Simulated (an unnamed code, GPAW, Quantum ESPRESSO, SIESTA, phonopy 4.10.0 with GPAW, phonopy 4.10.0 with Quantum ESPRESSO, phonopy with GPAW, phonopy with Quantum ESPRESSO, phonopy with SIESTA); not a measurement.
## SrVO3 (Pm-3m): modes at Γ in several programs

Aim: the zone-centre modes of SrVO3 (Pm-3m) from the forces on displaced atoms, in more than one program.

Program: Quantum ESPRESSO 7.5. Level of theory: DFT PBE, scalar-relativistic, plane waves, JTH PAW pseudopotentials, collinear spin (first level). Results are calculated unless marked as measured.

This is a report of a sequence of runs, with most program output left out.

## 1. The structure

Symmetry: Pm-3m, No. 221, cubic system. Conventional cell: a = 3.841 Å, b = 3.841 Å, c = 3.841 Å, α = 90.00°, β = 90.00°, γ = 90.00°. Nearest to Sr lie 12 O at 2.72 Å. Nearest to V lie 6 O at 1.92 Å. Nearest to O lie 2 V at 1.92 Å and 4 Sr at 2.72 Å. Farther neighbours and most contacts between anions are not listed.

Structure file:

```cif
data_structure
_symmetry_space_group_name_H-M 'P 1'
_symmetry_Int_Tables_number 1
_cell_length_a 3.8409
_cell_length_b 3.8409
_cell_length_c 3.8409
_cell_angle_alpha 90.000
_cell_angle_beta 90.000
_cell_angle_gamma 90.000
_cell_volume 56.66
loop_
_atom_site_label
_atom_site_type_symbol
_atom_site_fract_x
_atom_site_fract_y
_atom_site_fract_z
_atom_site_occupancy
Sr1 Sr 0.50000 0.50000 0.50000 1
V2 V 0.00000 0.00000 0.00000 1
O3 O 0.50000 0.00000 0.00000 1
O4 O 0.00000 0.50000 0.00000 1
O5 O 0.00000 0.00000 0.50000 1
```

## 2. A probe with smearing

A cheap run with smearing and empty bands tells whether the crystal has a gap and keeps its moments, which sets the smearing width and the k meshes later on.

This step: DFT PBE, scalar-relativistic, plane waves, PAW; PAW set soft_1 (unnamed code).

input.yaml

```yaml
crystal:
  lattice:
    - [3.8409, 0.0, 0.0]
    - [0.0, 3.8409, 0.0]
    - [0.0, 0.0, 3.8409]
  atoms:
    - { symbol: Sr, position: [0.5, 0.5, 0.5] }
    - { symbol: V, position: [0.0, 0.0, 0.0], spin: 2.0 }
    - { symbol: O, position: [0.5, 0.0, 0.0] }
    - { symbol: O, position: [0.0, 0.5, 0.0] }
    - { symbol: O, position: [0.0, 0.0, 0.5] }
kpoints:
  mp_grid: { grid: [6, 6, 6] }
hamiltonian:
  xc: pbe
  pseudopotentials: { kind: paw, paw: { folder: soft_1 } }
scf:
  occupations: { method: gaussian, width: 0.1 }
output:
  forces: true
  stress: true
  eigenvalues: true
  populations: true
magnetization:
  spin_polarized: true
```

On the command line:

```sh
dft run input.yaml --threads 4 --pin off --max-ram 9216MiB --backend cpu --events-out ev --progress --plain --runs-dir out
```

The job ended after 3.3 s (4 threads of Intel Xeon at 2.70GHz, shared host; peak memory 0.39 GiB).

Numbers from this step:

```
site moments      : 9.44e-4, 0.3783, -0.004254, -0.004254, -0.004254 μB
pressure          : 2.894 GPa
volume per atom   : 11.33 Å³
gap on the k-mesh : 0 eV
```

No gap opens on this mesh, so smearing is kept; the start stands at 2.9 GPa.

## 3. The level's own cell, Quantum ESPRESSO PBE

A level has its own equilibrium cell, which is sought here; levels that aren't relaxed below take the first one's cell. Plane waves with collinear spin potentials: the basis doesn't move with the atoms and converges with the cutoff.

This step: DFT PBE, scalar-relativistic, plane waves, JTH PAW pseudopotentials, collinear spin (Quantum ESPRESSO 7.5).

relax.py

```python
import os
import numpy as np
from ase.io import read, write
from ase.calculators.espresso import Espresso, EspressoProfile
from ase.constraints import FixSymmetry
from ase.optimize import BFGS
from ase.filters import FrechetCellFilter

moments = [0.0, 0.46, 0.0, 0.0, 0.0]
def calculator(label):
    return Espresso(profile=EspressoProfile(command='mpirun -n 4 pw.x -nk 4', pseudo_dir=os.path.abspath('pseudo')), directory=label,
                    pseudopotentials={'Sr': 'Sr.upf', 'V': 'V.upf', 'O': 'O.upf'}, kpts=(10, 10, 10),
                    input_data=dict(ecutwfc=68.0, ecutrho=340.0, occupations='smearing', smearing='fd', degauss=0.00735, conv_thr=1e-10,
                                    mixing_beta=0.4, electron_maxstep=200, tprnfor=True, tstress=True, disk_io='none'))

atoms = read('POSCAR')
atoms.set_initial_magnetic_moments(moments)
atoms.set_constraint(FixSymmetry(atoms, symprec=1e-3))
atoms.calc = calculator('relax')
opt = BFGS(FrechetCellFilter(atoms), trajectory='relax.traj')
if not opt.run(fmax=0.002, steps=80):
    raise RuntimeError('relaxation not converged')
print('cell', atoms.cell.cellpar().round(4), 'volume per atom', round(atoms.get_volume() / len(atoms), 4))
```

POSCAR

```
Sr V  O 
 1.0000000000000000
     3.8409000000000000    0.0000000000000000    0.0000000000000000
     0.0000000000000000    3.8409000000000000    0.0000000000000000
     0.0000000000000000    0.0000000000000000    3.8409000000000000
 Sr  V   O  
   1   1   3
Direct
  0.5000000000000000  0.5000000000000000  0.5000000000000000
  0.0000000000000000  0.0000000000000000  0.0000000000000000
  0.5000000000000000  0.0000000000000000  0.0000000000000000
  0.0000000000000000  0.5000000000000000  0.0000000000000000
  0.0000000000000000  0.0000000000000000  0.5000000000000000
```

On the command line:

```sh
python relax.py
```

The steps of the relaxation:

```csv
step,energy less that of the first step (eV),volume (Å³)
1,0.0000,56.66
2,-0.0018,56.76
3,-0.0091,57.54
4,-0.0091,57.55
```

```
conventional cell, symmetrised  before  after  change
                         a (Å)   3.841  3.861  +0.5 %
                         b (Å)   3.841  3.861  +0.5 %
                         c (Å)   3.841  3.861  +0.5 %
              volume (Å³/atom)   11.33  11.51  +1.6 %
```

Final coordinates:

```xyz
5
Lattice="3.8609 0.0000 0.0000 0.0000 3.8609 0.0000 0.0000 0.0000 3.8609" Properties=species:S:1:pos:R:3 pbc="T T T"
Sr    1.9305    1.9305    1.9305
V     0.0000    0.0000    0.0000
O     1.9305    0.0000    0.0000
O     0.0000    1.9305    0.0000
O     0.0000    0.0000    1.9305
```

Numbers from this step:

| Property | Result |
| --- | --- |
| volume per atom | 11.51 Å³ |

The cutoff is raised for this step, since the stress converges more slowly than the forces and a low one would shrink the cell.

## 4. Displaced cells, Quantum ESPRESSO PBE (own cell)

At the zone centre all cells move alike, so single atoms of the unit cell are moved, by 0.02 Å along the few directions that symmetry leaves unlike.

forces.py

```python
import os
import numpy as np
from ase.io import read, write
from ase.calculators.espresso import Espresso, EspressoProfile
from glob import glob

moments = [0.0, 0.46, 0.0, 0.0, 0.0]
def calculator(label):
    return Espresso(profile=EspressoProfile(command='mpirun -n 4 pw.x -nk 4', pseudo_dir=os.path.abspath('pseudo')), directory=label,
                    pseudopotentials={'Sr': 'Sr.upf', 'V': 'V.upf', 'O': 'O.upf'}, kpts=(10, 10, 10),
                    input_data=dict(ecutwfc=50.0, ecutrho=250.0, occupations='smearing', smearing='fd', degauss=0.00735, conv_thr=1e-10,
                                    mixing_beta=0.4, electron_maxstep=200, tprnfor=True, tstress=False, disk_io='none'))

forces = []
for name in sorted(glob('POSCAR-*')):
    atoms = read(name, format='vasp')
    atoms.set_initial_magnetic_moments(np.repeat(moments, 1))
    atoms.calc = calculator(name.replace('POSCAR', 'disp'))
    forces.append(atoms.get_forces())
    print(name, 'energy', round(atoms.get_potential_energy(), 6), 'eV  largest force', round(float(abs(forces[-1]).max()), 5), 'eV/A', flush=True)
np.save('forces.npy', np.array(forces))
```

POSCAR

```
Sr V  O 
 1.0000000000000000
     3.8609451999999984    0.0000000000000000    0.0000000000000000
     0.0000000000000000    3.8609451999999984    0.0000000000000000
     0.0000000000000000    0.0000000000000000    3.8609451999999984
 Sr  V   O  
   1   1   3
Direct
  0.4999999999999999  0.4999999999999999  0.4999999999999999
  0.0000000000000000  0.0000000000000000  0.0000000000000000
  0.4999999999999999  0.0000000000000000  0.0000000000000000
  0.0000000000000000  0.4999999999999999  0.0000000000000000
  0.0000000000000000  0.0000000000000000  0.4999999999999999
```

displace.py

```python
import phonopy
from phonopy.interface.calculator import read_crystal_structure, write_supercells_with_displacements

cell, info = read_crystal_structure('POSCAR', interface_mode='vasp')
cell.magnetic_moments = [0.0, 0.46, 0.0, 0.0, 0.0]
ph = phonopy.Phonopy(cell, supercell_matrix=[1, 1, 1], primitive_matrix='P')
ph.generate_displacements(distance=0.02)
write_supercells_with_displacements('vasp', ph.supercell, ph.supercells_with_displacements)
ph.save('phonopy_disp.yaml')
print(len(ph.supercells_with_displacements), 'displaced supercells of', len(ph.supercell), 'atoms')
```

On the command line:

```sh
python displace.py
python forces.py
```

The largest force components lie between 0.080 and 0.22 eV/Å. The forces are taken at 50 Ry, well under the cutoff of the relaxation, so they carry a larger basis error.

## 5. Force constants by phonopy, Quantum ESPRESSO PBE (own cell)

Forces over shifts give the constants, symmetry fills in the rest, and the drift of the forces is removed so that the acoustic modes vanish at Γ.

phonons.py

```python
import numpy as np
import phonopy

ph = phonopy.load('phonopy_disp.yaml', produce_fc=False, is_nac=False)
f = np.load('forces.npy')
ph.forces = f - f.mean(axis=1, keepdims=True)
ph.produce_force_constants()
ph.symmetrize_force_constants()
ph.run_qpoints([[0, 0, 0]])
print('THz', np.round(ph.qpoints.frequencies[0], 3))
ph.set_irreps([0, 0, 0], degeneracy_tolerance=0.05)
ph.show_irreps()
```

On the command line:

```sh
python phonons.py
```

Numbers from this step:

- highest optical zone-centre mode (no LO-TO term): 543.0 cm⁻¹
- lowest optical zone-centre mode: 152.0 cm⁻¹

No LO-TO term; unit eigenvectors of the mass-weighted matrix. The modes at Γ (shares of kinetic energy by element, %):

| mode | frequency (cm⁻¹) | Sr % | V % | O % |
| --- | --- | --- | --- | --- |
| 1 | 0.0 | 47 | 27 | 26 |
| 2 | 0.0 | 47 | 27 | 26 |
| 3 | 0.0 | 47 | 27 | 26 |
| 4 | 152.0 | 53 | 20 | 27 |
| 5 | 152.0 | 53 | 20 | 27 |
| 6 | 152.0 | 53 | 20 | 27 |
| 7 | 318.1 | 0 | 53 | 47 |
| 8 | 318.1 | 0 | 53 | 47 |
| 9 | 318.1 | 0 | 53 | 47 |
| 10 | 324.7 | 0 | 0 | 100 |
| 11 | 324.7 | 0 | 0 | 100 |
| 12 | 324.7 | 0 | 0 | 100 |
| 13 | 543.0 | 0 | 0 | 100 |
| 14 | 543.0 | 0 | 0 | 100 |
| 15 | 543.0 | 0 | 0 | 100 |

Displacements in mode 4 (152.0 cm⁻¹), the largest set to 1:
```
Sr1  0.12  0.17  1.00
V2  -0.09 -0.14 -0.81
O3  -0.11 -0.17 -0.99
O4  -0.12 -0.16 -0.99
O5  -0.12 -0.17 -0.93
```

Displacements in mode 13 (543.0 cm⁻¹), the largest set to 1:
```
Sr1  0.00  0.00 -0.01
V2   0.00  0.01  0.01
O3   0.00 -0.38 -0.50
O4   0.00  0.76 -0.50
O5   0.00 -0.38  1.00
```

The lowest optical mode at Γ lies at 152 cm⁻¹.

## 6. Relaxing the cell, GPAW PBE

A level has its own equilibrium cell, which is sought here; levels that aren't relaxed below take the first one's cell. Plane waves don't move with the atoms and converge with the cutoff; the PAW setups add fixed atomic parts.

This step: DFT PBE, scalar-relativistic, plane waves, GPAW PAW setups, collinear spin (GPAW 26.7.0).

relax.py

```python
import os
import numpy as np
from ase.io import read, write
from gpaw import GPAW, PW, FermiDirac
from ase.constraints import FixSymmetry
from ase.optimize import BFGS
from ase.filters import FrechetCellFilter

moments = [0.0, 0.46, 0.0, 0.0, 0.0]
def calculator(label):
    return GPAW(mode=PW(850), xc='PBE', kpts={'size': (10, 10, 10), 'gamma': True}, occupations=FermiDirac(0.1),
                convergence={'forces': 1e-4, 'density': 1e-7}, maxiter=200, txt=label + '.txt')

atoms = read('POSCAR')
atoms.set_initial_magnetic_moments(moments)
atoms.set_constraint(FixSymmetry(atoms, symprec=1e-3))
atoms.calc = calculator('relax')
opt = BFGS(FrechetCellFilter(atoms), trajectory='relax.traj')
if not opt.run(fmax=0.002, steps=80):
    raise RuntimeError('relaxation not converged')
print('cell', atoms.cell.cellpar().round(4), 'volume per atom', round(atoms.get_volume() / len(atoms), 4))
```

POSCAR is that of step 4.

On the command line:

```sh
mpirun -n 4 gpaw python relax.py
```

Relaxation path:

```
step  energy less that of the first step (eV)  volume (Å³)
   1                                   0.0000        57.55
   2                                  -0.0006        57.61
   3                                  -0.0028        58.07
```

```csv
"conventional cell, symmetrised",before,after,change
a (Å),3.861,3.873,+0.3 %
b (Å),3.861,3.873,+0.3 %
c (Å),3.861,3.873,+0.3 %
volume (Å³/atom),11.51,11.61,+0.9 %
```

The relaxed structure:

```cif
data_structure
_symmetry_space_group_name_H-M 'P 1'
_symmetry_Int_Tables_number 1
_cell_length_a 3.8725
_cell_length_b 3.8725
_cell_length_c 3.8725
_cell_angle_alpha 90.000
_cell_angle_beta 90.000
_cell_angle_gamma 90.000
_cell_volume 58.07
loop_
_atom_site_label
_atom_site_type_symbol
_atom_site_fract_x
_atom_site_fract_y
_atom_site_fract_z
_atom_site_occupancy
Sr1 Sr 0.50000 0.50000 0.50000 1
V2 V 0.00000 0.00000 0.00000 1
O3 O 0.50000 0.00000 0.00000 1
O4 O 0.00000 0.50000 0.00000 1
O5 O 0.00000 0.00000 0.50000 1
```

Worked out from the results:

* volume per atom: 11.61 Å³

Its volume is 0.9 % above that of the first level. The cutoff is raised for this step, since the stress converges more slowly than the forces and a low one would shrink the cell.

## 7. Forces on displaced atoms, GPAW PBE (own cell)

forces.py

```python
import os
import numpy as np
from ase.io import read, write
from gpaw import GPAW, PW, FermiDirac
from glob import glob
from ase.parallel import parprint, world

moments = [0.0, 0.46, 0.0, 0.0, 0.0]
def calculator(label):
    return GPAW(mode=PW(650), xc='PBE', kpts={'size': (10, 10, 10), 'gamma': True}, occupations=FermiDirac(0.1),
                convergence={'forces': 1e-4, 'density': 1e-7}, maxiter=200, txt=label + '.txt')

forces = []
for name in sorted(glob('POSCAR-*')):
    atoms = read(name, format='vasp')
    atoms.set_initial_magnetic_moments(np.repeat(moments, 1))
    atoms.calc = calculator(name.replace('POSCAR', 'disp'))
    forces.append(atoms.get_forces())
    parprint(name, 'energy', round(atoms.get_potential_energy(), 6), 'eV  largest force', round(float(abs(forces[-1]).max()), 5), 'eV/A', flush=True)
if world.rank == 0:
    np.save('forces.npy', np.array(forces))
```

POSCAR

```
Sr V  O 
 1.0000000000000000
     3.8725222999999978    0.0000000000000000    0.0000000000000000
     0.0000000000000000    3.8725222999999978    0.0000000000000000
     0.0000000000000000    0.0000000000000000    3.8725222999999978
 Sr  V   O  
   1   1   3
Direct
  0.5000000000000000  0.5000000000000000  0.5000000000000000
  0.0000000000000000  0.0000000000000000  0.0000000000000000
  0.5000000000000000  0.0000000000000000  0.0000000000000000
  0.0000000000000000  0.5000000000000000  0.0000000000000000
  0.0000000000000000  0.0000000000000000  0.5000000000000000
```

displace.py is that of step 4.

On the command line:

```sh
python displace.py
mpirun -n 4 gpaw python forces.py
```

Hardware: 4 MPI ranks.

Numbers from this step:

```
net force left over, by displaced cell : 1.00e-5, 6.00e-5, 4.40e-4 eV/Å
```

The largest force components lie between 0.079 and 0.21 eV/Å. The forces are taken at 650 eV, well under the cutoff of the relaxation, so they carry a larger basis error.

## 8. Force constants by phonopy, GPAW PBE (own cell)

phonons.py is that of step 5.

On the command line:

```sh
python phonons.py
```

Worked out from the results:

```
highest optical zone-centre mode (no LO-TO term) : 542.9 cm⁻¹
lowest optical zone-centre mode                  : 150.8 cm⁻¹
```

No LO-TO term; unit eigenvectors of the mass-weighted matrix. Modes at Γ, with each element's share of the kinetic energy:

```csv
mode,frequency (cm⁻¹),Sr %,V %,O %
1,0.0,47,27,26
2,0.0,47,27,26
3,0.0,47,27,26
4,150.8,53,20,27
5,150.8,53,20,27
6,150.8,53,20,27
7,316.6,0,53,47
8,316.6,0,53,47
9,316.6,0,53,47
10,324.4,0,0,100
11,324.4,0,0,100
12,324.4,0,0,100
13,542.9,0,0,100
14,542.9,0,0,100
15,542.9,0,0,100
```

The highest optical mode goes from 543.0 cm⁻¹ in the first level to 542.9 cm⁻¹, in a cell 0.9 % larger.

## 9. Side by side: Quantum ESPRESSO PBE JTH PAW 50 (own cell) and GPAW PBE 650 (own cell)

Modes are matched by rank at each shared wavevector, so modes of unlike symmetry can be paired where their order differs.

Numbers from this step:

| Quantity | Value |
| --- | --- |
| root-mean-square difference | 1 cm⁻¹ |
| largest difference | 1.53 cm⁻¹ |

Mode numbers are those of the first run; the acoustic modes at Γ are left out. Frequencies side by side, by row:

```
q (reciprocal lattice)  mode  Quantum ESPRESSO PBE JTH PAW 50 (own cell) (cm⁻¹)  GPAW PBE 650 (own cell) (cm⁻¹)
                 0 0 0     4                                                152                           150.8
                 0 0 0     5                                                152                           150.8
                 0 0 0     6                                                152                           150.8
                 0 0 0     7                                              318.1                           316.6
                 0 0 0     8                                              318.1                           316.6
                 0 0 0     9                                              318.1                           316.6
                 0 0 0    10                                              324.7                           324.4
                 0 0 0    11                                              324.7                           324.4
                 0 0 0    12                                              324.7                           324.4
                 0 0 0    13                                                543                           542.9
                 0 0 0    14                                                543                           542.9
                 0 0 0    15                                                543                           542.9
```

The largest difference on the solved modes is 1.53 cm⁻¹, 0.28 % of the first level's highest frequency.

## 10. Relaxing the cell, SIESTA PBE DZP

A level has its own equilibrium cell, which is sought here; levels that aren't relaxed below take the first one's cell. Strictly confined atomic orbitals (DZP) keep the basis small; forces then carry an error of the basis and a ripple from the real-space grid.

This step: DFT PBE, numerical atomic orbitals (DZP), PseudoDojo norm-conserving pseudopotentials converted to PSML, collinear spin (SIESTA 5.4.2).

relax.py

```python
import os
import numpy as np
from ase.io import read, write
from ase.units import Rydberg
from ase.calculators.siesta import Siesta
from ase.calculators.siesta.parameters import Species
from ase.constraints import FixSymmetry
from ase.optimize import BFGS
from ase.filters import FrechetCellFilter

moments = [0.0, 0.46, 0.0, 0.0, 0.0]
def calculator(label):
    return Siesta(label='siesta', directory=label, command='mpirun -n 4 siesta < PREFIX.fdf > PREFIX.out', xc='PBE', basis_set='DZP',
                  energy_shift=0.005 * Rydberg, mesh_cutoff=800 * Rydberg, spin='collinear', pseudo_path=os.path.abspath('pseudo'), symlink_pseudos=True,
                  species=[Species(symbol=e, basis_set='DZP', pseudopotential=e + '.psml') for e in ['Sr', 'V', 'O']],
                  fdf_arguments={'kgrid.MonkhorstPack': ['10 0 0 0.0', '0 10 0 0.0', '0 0 10 0.0'], 'SCF.DM.Tolerance': 1e-6, 'MaxSCFIterations': 200, 'SCF.MustConverge': True,
                                 'ElectronicTemperature': '0.1 eV', 'SCF.Mixer.Weight': 0.2, 'SCF.Mixer.History': 8, 'Diag.ParallelOverK': True,
                                 'Grid.CellSampling': ['0.5 0.5 0.0', '0.5 0.0 0.5', '0.0 0.5 0.5']})

atoms = read('POSCAR')
atoms.set_initial_magnetic_moments(moments)
atoms.set_constraint(FixSymmetry(atoms, symprec=1e-3))
atoms.calc = calculator('relax')
opt = BFGS(FrechetCellFilter(atoms), trajectory='relax.traj')
if not opt.run(fmax=0.002, steps=80):
    raise RuntimeError('relaxation not converged')
print('cell', atoms.cell.cellpar().round(4), 'volume per atom', round(atoms.get_volume() / len(atoms), 4))
```

POSCAR

```
Sr V  O 
 1.0000000000000000
     3.8609451999999984    0.0000000000000000    0.0000000000000000
     0.0000000000000000    3.8609451999999984    0.0000000000000000
     0.0000000000000000    0.0000000000000000    3.8609451999999984
 Sr  V   O  
   1   1   3
Direct
  0.4999999999999999  0.4999999999999999  0.4999999999999999
  0.0000000000000000  0.0000000000000000  0.0000000000000000
  0.4999999999999999  0.0000000000000000  0.0000000000000000
  0.0000000000000000  0.4999999999999999  0.0000000000000000
  0.0000000000000000  0.0000000000000000  0.4999999999999999
```

On the command line:

```sh
python relax.py
```

Hardware: 4 MPI ranks.

Relaxation path:

```csv
step,energy less that of the first step (eV),volume (Å³)
1,0.0000,57.55
2,-0.0018,57.66
3,-0.0089,58.53
```

```csv
"conventional cell, symmetrised",before,after,change
a (Å),3.861,3.883,+0.6 %
b (Å),3.861,3.883,+0.6 %
c (Å),3.861,3.883,+0.6 %
volume (Å³/atom),11.51,11.71,+1.7 %
```

Final coordinates:

```
Sr V O
1.0
     3.88269    0.00000    0.00000
     0.00000    3.88269    0.00000
     0.00000    0.00000    3.88269
Sr V O
1 1 3
Direct
  0.50000 0.50000 0.50000
  0.00000 0.00000 0.00000
  0.50000 0.00000 0.00000
  0.00000 0.50000 0.00000
  0.00000 0.00000 0.50000
```

Worked out from the results:

- volume per atom: 11.71 Å³

Its volume is 1.7 % above that of the first level.

(Continued in part 2 of 2.)

[Host names and launcher messages were left out of these logs when they were recorded.]

[Logs are printed without paths, hosts, clocks, repeated set-up lines and the standing remarks that a program may print on its own settings, such as how far it seeks lower states.]

[Hosts, paths, dates, database ids (printed as entryN), source tags and the programs' standing remarks are cut or masked in the printed files.]
